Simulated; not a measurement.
# 7Li NMR of paramagnetic Li2MnF6

Aim: the shifts that the unpaired electrons of Mn give to the NMR lines of 7Li and 19F in Li2MnF6 at 330 K.

Method: DFT, PBEsol+U, plane-wave PAW, default files (PAW set soft_2), collinear spin, scalar-relativistic.

## Step 1: The starting structure

The structure is trigonal, space group P-3m1 (No. 164). The conventional cell has a = 8.420 Å, b = 8.420 Å, c = 4.590 Å, α = 90.00°, β = 90.00°, γ = 120.00°. Nearest to Mn lie 6 F at 1.82 to 1.84 Å. Mn has 6 F at 1.82 Å nearest. F has 1 Mn at 1.82 Å and 2 Li at 2.13 Å nearest. Nearest to F lie 1 Mn at 1.84 Å and 2 Li at 1.99 Å. F has 1 Mn at 1.82 Å and 2 Li at 1.99 Å nearest. Li has 6 F at 1.99 to 2.13 Å nearest. Farther neighbours and most contacts between anions are not listed.

The cell is an entry of the Crystallography Open Database; it need not be the form that is stable at ambient conditions. The atoms were relaxed beforehand at this level of theory at fixed cell, with all moments parallel.

## Step 2: The ferromagnetic state

The hyperfine field is read from the state with all Mn moments parallel, which stands for the saturated paramagnet. A Hubbard U holds the open shell closer to the ion than the plain functional does, which changes how much spin reaches the ligands.

File input.yaml:

```yaml
crystal:
  lattice:
    - [8.42, 0.0, 0.0]
    - [-4.21, 7.2919338999, 0.0]
    - [0.0, 0.0, 4.59]
  atoms:
    - { symbol: Mn, position: [0.6666666667, 0.3333333333, 0.5111901374], spin: 3.0 }
    - { symbol: Mn, position: [0.3333333333, 0.6666666667, 0.4888098626], spin: 3.0 }
    - { symbol: Mn, position: [0.0, 0.0, 0.0], spin: 3.0 }
    - { symbol: F, position: [0.7677467433, 0.5354934865, 0.2804336705] }
    - { symbol: F, position: [0.4645065135, 0.2322532567, 0.2804336705] }
    - { symbol: F, position: [0.7677467433, 0.2322532567, 0.2804336705] }
    - { symbol: F, position: [0.5354934865, 0.7677467433, 0.7195663295] }
    - { symbol: F, position: [0.2322532567, 0.4645065135, 0.7195663295] }
    - { symbol: F, position: [0.2322532567, 0.7677467433, 0.7195663295] }
    - { symbol: F, position: [0.5647599359, 0.1295198717, 0.7478544481] }
    - { symbol: F, position: [0.8704801283, 0.4352400641, 0.7478544481] }
    - { symbol: F, position: [0.5647599359, 0.4352400641, 0.7478544481] }
    - { symbol: F, position: [0.1295198717, 0.5647599359, 0.2521455519] }
    - { symbol: F, position: [0.4352400641, 0.8704801283, 0.2521455519] }
    - { symbol: F, position: [0.4352400641, 0.5647599359, 0.2521455519] }
    - { symbol: F, position: [0.894202476, 0.788404952, 0.7914052468] }
    - { symbol: F, position: [0.211595048, 0.105797524, 0.7914052468] }
    - { symbol: F, position: [0.894202476, 0.105797524, 0.7914052468] }
    - { symbol: F, position: [0.788404952, 0.894202476, 0.2085947532] }
    - { symbol: F, position: [0.105797524, 0.211595048, 0.2085947532] }
    - { symbol: F, position: [0.105797524, 0.894202476, 0.2085947532] }
    - { symbol: Li, position: [0.3446209292, 0.3446209292, 0.0] }
    - { symbol: Li, position: [0.0, 0.6553790708, 0.0] }
    - { symbol: Li, position: [0.6553790708, 0.0, 0.0] }
    - { symbol: Li, position: [0.6553790708, 0.6553790708, 0.0] }
    - { symbol: Li, position: [0.0, 0.3446209292, 0.0] }
    - { symbol: Li, position: [0.3446209292, 0.0, 0.0] }
magnetization:
  spin_polarized: true
kpoints:
  mp_grid: { grid: [3, 3, 5] }
scf:
  lower_state_search: "off"
  occupations: { method: fermi_dirac, width: 0.02 }
hamiltonian:
  xc: pbesol
  hubbard: [{ species: Mn, l: d, u_eff: 3.9 }]
output:
  efg:
    contact_densities: true
    quadrupole_moments_barn: { Mn: 0.33, Li: -0.0401 }
  forces: false
  write_density: true
  write_potential: true
  elf: true
  volumetric_format: npy
```

Launch:

```
$ dft run input.yaml --threads 4 --pin off --max-ram 16384MiB --backend cpu --events-out ev --progress --plain --runs-dir out
```

Numbers of over 12 decimals in the logs are rounded to 6 here.

Log:

```text
[a pick of lines, long numbers rounded; other set-up, energy and force rows are left out]
Functional definition: PBEsol
Crystal: 27 atoms, lattice volume = 281.817 Å³
Basis set: ecut = 420 eV, 5469 PW (Γ)
Symmetry: 12 space group operations
Magnetic group: BNS 164.85 (UNI 1315), of the structure as read, at distance tolerance 6.6e-5 Å
k-points: 11 of 45
Functional: x = pbesol(κ = 0.804, μ = 0.123457), c = pbesol(β = 0.046)
SCF iter   1: F=—  HF=-27320.281742 eV  |F-HF|=—  |Δ(HF+E_count)|=         —  Δρ=3.58e-1 (↑1.98e-1 ↓3.58e-1)  dr2=9.03e2  dr2_m=1.99e1  M=2.207 μB ∫|m|=3.012 μB  β_m=0.30  ethr=3.10e-3  ⟨swp⟩=5.2  Hψ=10334  notcnv=0  defer=195
preconditioner: auto → Kerker (q_TF=auto, 2.553 Å⁻¹)  [metal: Δε(μ)=0.003 eV  Ē_g=16.314 eV  σ=0.020 eV  W_gap=0.04  n_scr=68 (ndim 8)  ℏωp=27.4 eV  f_vac=0.032  D(μ)=60.83/eV (n_scr^D=1178)]
SCF iter   2: F=—  HF=-27253.751230 eV  |F-HF|=—  |Δ(HF+E_count)|=    6.65e1  Δρ=1.00e-1 (↑9.40e-2 ↓1.00e-1)  dr2=6.01e1  dr2_m=1.44e0  M=9.000 μB ∫|m|=9.889 μB  β_m=0.30  ethr=3.10e-3  ⟨swp⟩=4.6  Hψ=8289  notcnv=0  defer=372
preconditioner: auto → Resta (q_TF=auto, 2.553 Å⁻¹)  ε∞=3.4  [insulator: Δε(μ)=2.167 eV  Ē_g=17.769 eV  σ=0.020 eV  W_gap=1.00  n_scr=68 (ndim 8)  ℏωp=27.4 eV  f_vac=0.019  D(μ)=0.00/eV (n_scr^D=0)  ε∞_Penn≈3.4]
SCF iter   3: F=—  HF=-27245.241411 eV  |F-HF|=—  |Δ(HF+E_count)|=    8.51e0  Δρ=5.91e-2 (↑4.56e-2 ↓5.91e-2)  dr2=1.63e1  dr2_m=9.30e-1  M=9.000 μB ∫|m|=10.122 μB  β_m=0.30  ethr=3.10e-3  ⟨swp⟩=4.0  Hψ=5695  notcnv=0  defer=528
SCF iter   4: F=—  HF=-27243.927237 eV  |F-HF|=—  |Δ(HF+E_count)|=    1.31e0  Δρ=2.35e-2 (↑2.26e-2 ↓2.35e-2)  dr2=1.96e0  dr2_m=6.64e-1  M=9.000 μB ∫|m|=10.327 μB  β_m=0.36  ethr=3.10e-3  ⟨swp⟩=3.2  Hψ=5537  notcnv=0  defer=528
SCF iter   5: F=—  HF=-27244.842218 eV  |F-HF|=—  |Δ(HF+E_count)|=   9.15e-1  Δρ=1.86e-2 (↑1.22e-2 ↓1.86e-2)  dr2=1.07e0  dr2_m=2.41e-1  M=9.000 μB ∫|m|=10.252 μB  β_m=0.52  ethr=1.04e-3  ⟨swp⟩=2.5  Hψ=4076  notcnv=0  defer=528
SCF iter   6: F=—  HF=-27245.682618 eV  |F-HF|=—  |Δ(HF+E_count)|=   8.40e-1  Δρ=3.71e-3 (↑3.13e-3 ↓3.71e-3)  dr2=1.24e-1  dr2_m=4.07e-3  M=9.000 μB ∫|m|=10.203 μB  β_m=0.62  ethr=5.64e-4  ⟨swp⟩=3.0  Hψ=4647  notcnv=0  defer=528
SCF iter   7: F=—  HF=-27245.684276 eV  |F-HF|=—  |Δ(HF+E_count)|=   1.66e-3  Δρ=2.43e-3 (↑2.43e-3 ↓1.97e-3)  dr2=4.22e-2  dr2_m=1.06e-3  M=9.000 μB ∫|m|=10.167 μB  β_m=0.60  ethr=6.55e-5  ⟨swp⟩=2.7  Hψ=4669  notcnv=0  defer=528
SCF iter   8: F=—  HF=-27245.681849 eV  |F-HF|=—  |Δ(HF+E_count)|=   2.43e-3  Δρ=8.31e-4 (↑6.85e-4 ↓8.31e-4)  dr2=5.63e-3  dr2_m=3.28e-4  M=9.000 μB ∫|m|=10.154 μB  β_m=0.67  ethr=2.24e-5  ⟨swp⟩=2.5  Hψ=3933  notcnv=0  defer=528
SCF iter   9: F=—  HF=-27245.684341 eV  |F-HF|=—  |Δ(HF+E_count)|=   2.49e-3  Δρ=7.91e-4 (↑6.91e-4 ↓7.91e-4)  dr2=5.63e-3  dr2_m=1.18e-4  M=9.000 μB ∫|m|=10.143 μB  β_m=0.64  ethr=2.98e-6  ⟨swp⟩=2.5  Hψ=4522  notcnv=0  defer=528
SCF iter  10: F=—  HF=-27245.684569 eV  |F-HF|=—  |Δ(HF+E_count)|=   2.28e-4  Δρ=2.82e-4 (↑2.80e-4 ↓2.82e-4)  dr2=7.59e-4  dr2_m=3.88e-5  M=9.000 μB ∫|m|=10.134 μB  β_m=0.61  ethr=2.98e-6  ⟨swp⟩=2.5  Hψ=4358  notcnv=0  defer=528
SCF iter  11: F=—  HF=-27245.684702 eV  |F-HF|=—  |Δ(HF+E_count)|=   1.32e-4  Δρ=1.21e-4 (↑1.21e-4 ↓5.81e-5)  dr2=5.62e-5  dr2_m=5.48e-6  M=9.000 μB ∫|m|=10.127 μB  β_m=0.80  ethr=4.02e-7  ⟨swp⟩=2.3  Hψ=4047  notcnv=0  defer=528
SCF iter  12: F=—  HF=-27245.684384 eV  |F-HF|=—  |Δ(HF+E_count)|=   3.18e-4  Δρ=3.56e-5 (↑3.56e-5 ↓2.38e-5)  dr2=6.46e-6  dr2_m=1.50e-7  M=9.000 μB ∫|m|=10.126 μB  β_m=0.76  ethr=2.97e-8  ⟨swp⟩=2.0  Hψ=3398  notcnv=0  defer=528
SCF iter  13: F=—  HF=-27245.684384 eV  |F-HF|=—  |Δ(HF+E_count)|=   2.15e-7  Δρ=1.87e-5 (↑1.21e-5 ↓1.87e-5)  dr2=1.84e-6  dr2_m=4.73e-8  M=9.000 μB ∫|m|=10.125 μB  β_m=0.65  ethr=3.42e-9  ⟨swp⟩=2.2  Hψ=3912  notcnv=0  defer=528
SCF iter  14: F=—  HF=-27245.684384 eV  |F-HF|=—  |Δ(HF+E_count)|=   2.32e-7  Δρ=5.25e-6 (↑5.25e-6 ↓3.14e-6)  dr2=1.45e-7  dr2_m=1.56e-8  M=9.000 μB ∫|m|=10.125 μB  β_m=0.77  ethr=9.76e-10  ⟨swp⟩=2.0  Hψ=3756  notcnv=0  defer=528
SCF iter  15: F=—  HF=-27245.684384 eV  |F-HF|=—  |Δ(HF+E_count)|=   7.93e-8  Δρ=3.83e-6 (↑3.60e-6 ↓3.83e-6)  dr2=1.32e-7  dr2_m=8.75e-10  M=9.000 μB ∫|m|=10.125 μB  β_m=0.69  ethr=5.29e-11  ⟨swp⟩=12.2  Hψ=12454  notcnv=0
SCF iter  16: F=-27245.684384 eV  HF=-27245.684384 eV  |F-HF|=2.20e-8  |Δ(HF+E_count)|=   7.56e-9  Δρ=1.92e-6 (↑1.63e-6 ↓1.92e-6)  dr2=2.80e-8  dr2_m=2.43e-10  M=9.000 μB ∫|m|=10.125 μB  ethr=5.29e-11  ⟨swp⟩=1.0  Hψ=5193  notcnv=0
SCF 1 converged in 16 iterations: F = -27245.684384 eV  dr2 = 2.80e-8
SCF converged after 16 iterations
Magnetization: 9.0000 μB (99.0000 up, 90.0000 down)
Absolute magnetization: 10.1893 μB (∫|ρ↑−ρ↓|, with the PAW one-centre terms)
[...]
atom   8  F  V_zz =   +15.534128   η = 0.1639   by run symmetry: allowed
            electrostatic potential = -734.379511 V   contact ρ = 3109.836118 e/Å³   contact ρ_s (e/Å³): all electrons +0.048988, valence +0.057374
  atom   9  F  V_zz =   +15.534128   η = 0.1639   by run symmetry: allowed
            electrostatic potential = -734.379511 V   contact ρ = 3109.836118 e/Å³   contact ρ_s (e/Å³): all electrons +0.048988, valence +0.057374
  atom  10  F  V_zz =   +14.745290   η = 0.1748   by run symmetry: allowed
            electrostatic potential = -734.324625 V   contact ρ = 3109.257817 e/Å³   contact ρ_s (e/Å³): all electrons +0.024311, valence +0.032448
  atom  11  F  V_zz =   +14.745290   η = 0.1748   by run symmetry: allowed
            electrostatic potential = -734.324625 V   contact ρ = 3109.257817 e/Å³   contact ρ_s (e/Å³): all electrons +0.024311, valence +0.032448
  atom  12  F  V_zz =   +14.745290   η = 0.1748   by run symmetry: allowed
            electrostatic potential = -734.324625 V   contact ρ = 3109.257817 e/Å³   contact ρ_s (e/Å³): all electrons +0.024311, valence +0.032448
  atom  13  F  V_zz =   +14.745290   η = 0.1748   by run symmetry: allowed
            electrostatic potential = -734.324625 V   contact ρ = 3109.257817 e/Å³   contact ρ_s (e/Å³): all electrons +0.024311, valence +0.032448
  atom  14  F  V_zz =   +14.745290   η = 0.1748   by run symmetry: allowed
            electrostatic potential = -734.324625 V   contact ρ = 3109.257817 e/Å³   contact ρ_s (e/Å³): all electrons +0.024311, valence +0.032448
  atom  15  F  V_zz =   +14.745290   η = 0.1748   by run symmetry: allowed
            electrostatic potential = -734.324625 V   contact ρ = 3109.257817 e/Å³   contact ρ_s (e/Å³): all electrons +0.024311, valence +0.032448
  atom  16  F  V_zz =   +12.758401   η = 0.0155   by run symmetry: allowed
            electrostatic potential = -734.229795 V   contact ρ = 3110.086626 e/Å³   contact ρ_s (e/Å³): all electrons +0.071454, valence +0.073397
  atom  17  F  V_zz =   +12.758401   η = 0.0155   by run symmetry: allowed
            electrostatic potential = -734.229795 V   contact ρ = 3110.086626 e/Å³   contact ρ_s (e/Å³): all electrons +0.071454, valence +0.073397
  atom  18  F  V_zz =   +12.758401   η = 0.0155   by run symmetry: allowed
            electrostatic potential = -734.229795 V   contact ρ = 3110.086626 e/Å³   contact ρ_s (e/Å³): all electrons +0.071454, valence +0.073397
  atom  19  F  V_zz =   +12.758401   η = 0.0155   by run symmetry: allowed
            electrostatic potential = -734.229795 V   contact ρ = 3110.086626 e/Å³   contact ρ_s (e/Å³): all electrons +0.071454, valence +0.073397
  atom  20  F  V_zz =   +12.758401   η = 0.0155   by run symmetry: allowed
            electrostatic potential = -734.229795 V   contact ρ = 3110.086626 e/Å³   contact ρ_s (e/Å³): all electrons +0.071454, valence +0.073397
  atom  21  F  V_zz =   +12.758401   η = 0.0155   by run symmetry: allowed
            electrostatic potential = -734.229795 V   contact ρ = 3110.086626 e/Å³   contact ρ_s (e/Å³): all electrons +0.071454, valence +0.073397
  atom  22  Li V_zz =    -0.093138   η = 0.2141   by run symmetry: allowed   C_q = +0.0903 MHz
            electrostatic potential = -166.375712 V   contact ρ = 92.900504 e/Å³   contact ρ_s (e/Å³): all electrons +0.013453, valence +0.013347
  atom  23  Li V_zz =    -0.093138   η = 0.2141   by run symmetry: allowed   C_q = +0.0903 MHz
            electrostatic potential = -166.375712 V   contact ρ = 92.900504 e/Å³   contact ρ_s (e/Å³): all electrons +0.013453, valence +0.013347
  atom  24  Li V_zz =    -0.093138   η = 0.2141   by run symmetry: allowed   C_q = +0.0903 MHz
            electrostatic potential = -166.375712 V   contact ρ = 92.900504 e/Å³   contact ρ_s (e/Å³): all electrons +0.013453, valence +0.013347
  atom  25  Li V_zz =    -0.093138   η = 0.2141   by run symmetry: allowed   C_q = +0.0903 MHz
            electrostatic potential = -166.375712 V   contact ρ = 92.900504 e/Å³   contact ρ_s (e/Å³): all electrons +0.013453, valence +0.013347
  atom  26  Li V_zz =    -0.093138   η = 0.2141   by run symmetry: allowed   C_q = +0.0903 MHz
            electrostatic potential = -166.375712 V   contact ρ = 92.900504 e/Å³   contact ρ_s (e/Å³): all electrons +0.013453, valence +0.013347
  atom  27  Li V_zz =    -0.093138   η = 0.2141   by run symmetry: allowed   C_q = +0.0903 MHz
            electrostatic potential = -166.375712 V   contact ρ = 92.900504 e/Å³   contact ρ_s (e/Å³): all electrons +0.013453, valence +0.013347
--- Band table (eV; the first three rows and the last of 22) ---
  k-point 0 ↑: bands = ["-79.4698", "-79.4698", "-79.3876", "-48.2462", "-48.2462", "-48.2462", "-48.2462", "-48.2398", "-48.2398", "-48.2053", "-48.2053", "-48.1421", "-39.3710", "-39.3590", "-39.3590", "-39.3466", "-39.3466", "-39.3348", "-19.7456", "-19.4766", "-19.3680", "-19.0868", "-19.0868", "-18.9853", "-18.9853", "-18.8737", "-18.8737", "-18.7943", "-18.7708", "-18.7708", "-18.6995", "-18.6995", "-18.6849",  [...]
  k-point 1 ↑: bands = ["-79.4698", "-79.4698", "-79.3876", "-48.2462", "-48.2462", "-48.2462", "-48.2462", "-48.2399", "-48.2399", "-48.2053", "-48.2053", "-48.1421", "-39.3709", "-39.3589", "-39.3589", "-39.3466", "-39.3466", "-39.3348", "-19.7106", "-19.4441", "-19.3232", "-19.0751", "-19.0751", "-18.9886", "-18.9886", "-18.8726", "-18.8726", "-18.8323", "-18.7921", "-18.7921", "-18.7302", "-18.6996", "-18.6996",  [...]
  k-point 2 ↑: bands = ["-79.4698", "-79.4698", "-79.3876", "-48.2462", "-48.2462", "-48.2462", "-48.2462", "-48.2399", "-48.2399", "-48.2053", "-48.2053", "-48.1422", "-39.3709", "-39.3589", "-39.3589", "-39.3466", "-39.3466", "-39.3348", "-19.6470", "-19.3800", "-19.2313", "-19.0482", "-19.0482", "-19.0015", "-19.0015", "-18.9052", "-18.8703", "-18.8703", "-18.8207", "-18.8207", "-18.8178", "-18.7815", "-18.6982",  [...]
  k-point 10 ↓: bands = ["-76.1229", "-76.1229", "-76.0318", "-45.0105", "-45.0105", "-44.9855", "-44.9855", "-44.9715", "-44.9715", "-44.9715", "-44.9715", "-44.7834", "-39.3626", "-39.3626", "-39.3592", "-39.3410", "-39.3375", "-39.3375", "-19.6102", "-19.2925", "-19.2925", "-19.0214", "-19.0214", "-18.9572", "-18.9572", "-18.8511", "-18.8463", "-18.8463", "-18.8208", "-18.7731", "-18.7659", "-18.7659", "-18.6641", [...]
Occupation matrices written to <dir>
[key lines of the parts left out:]
Free energy (F): -27245.684384 eV
Fermi energy:    2.853687 eV
```

The job ended after 31 s (4 threads of Arm Neoverse V2, shared host; peak memory 1.5 GiB; 1.9 min of CPU time).

The cell holds 9.00 μB on 3 Mn, so S = 1.50. The contact field is B = (2μ₀/3) μB ρ_s, 7.769 T for 1 e/Å³, and A_iso = γB/(2πS) sums over all ions. The valence part leaves out the polarisation of the shells that the files keep in the core (H has none; for Li and Na most or all inner electrons count as valence):

```tsv
site	atom	atoms in cell	links to Mn	field (T)	valence part (T)	A_iso (MHz)
Li	22	6	5 Mn through links of 99° (2) and 133 to 137° (4)	0.105	0.104	1.15
F(1)	4	6	bonded to 1 Mn at 1.82 Å	0.381	0.446	10.2
F(2)	10	6	bonded to 1 Mn at 1.84 Å	0.189	0.252	5.05
F(3)	16	6	bonded to 1 Mn at 1.82 Å	0.555	0.570	14.8
```

Spin density in the ab plane at fractional z = 0.000, with atoms of Mn and Li within 0.2 Å of it.

Values in e/Å³, 13 rows by 16 columns, each cell a mean:
```
1.8 0.2 0.0 0.0 0.0 0.0 0.0 0.0 0.0 0.0 0.0 0.0 0.0 0.0 0.4 2.3
0.1 0.0 0.0 0.0 0.0 0.0 0.0 0.0 0.0 0.0 0.0 0.0 0.0 0.0 0.1 0.2
0.0 0.0 0.0 0.0 0.0 0.0 0.0 0.0 0.0 0.0 0.0 0.0 0.0 0.0 0.0 0.0
0.0 0.0 0.0 0.0 0.0 0.0 0.0 0.0 0.0 0.0 0.0 0.0 0.0 0.0 0.0 0.0
0.0 0.0 0.0 0.0 0.0 0.0 0.0 0.0 0.0 0.0 0.0 0.0 0.0 0.0 0.0 0.0
0.0 0.0 0.0 0.0 0.0 0.0 0.0 0.0 0.0 0.0 0.0 0.0 0.0 0.0 0.0 0.0
0.0 0.0 0.0 0.0 0.0 0.0 0.0 0.0 0.0 0.0 0.0 0.0 0.0 0.0 0.0 0.0
0.0 0.0 0.0 0.0 0.0 0.0 0.0 0.0 0.0 0.0 0.0 0.0 0.0 0.0 0.0 0.0
0.0 0.0 0.0 0.0 0.0 0.0 0.0 0.0 0.0 0.0 0.0 0.0 0.0 0.0 0.0 0.0
0.0 0.0 0.0 0.0 0.0 0.0 0.0 0.0 0.0 0.0 0.0 0.0 0.0 0.0 0.0 0.0
0.0 0.0 0.0 0.0 0.0 0.0 0.0 0.0 0.0 0.0 0.0 0.0 0.0 0.0 0.0 0.0
0.5 0.3 0.1 0.0 0.0 0.0 0.0 0.0 0.0 0.0 0.0 0.0 0.0 0.0 0.0 0.1
3.9 1.0 0.1 0.0 0.0 0.0 0.0 0.0 0.0 0.0 0.0 0.0 0.0 0.0 0.1 1.8
```
Columns run along a (8.4 Å), rows up along b (8.4 Å). Atoms in or near the plane, at fractional coordinates: Mn at (0.00, 0.00), Li at (0.34, 0.34), Li at (0.00, 0.66), Li at (0.66, 0.00), Li at (0.66, 0.66), Li at (0.00, 0.34), Li at (0.34, 0.00).

(Part 1 of 2 ends here.)

[Logs are printed without paths, hosts, clocks, repeated set-up lines and the standing remarks that a program may print on its own settings, such as how far it seeks lower states.]

[Hosts, paths, dates, database ids (printed as entryN), source tags and the programs' standing remarks are cut or masked in the printed files.]
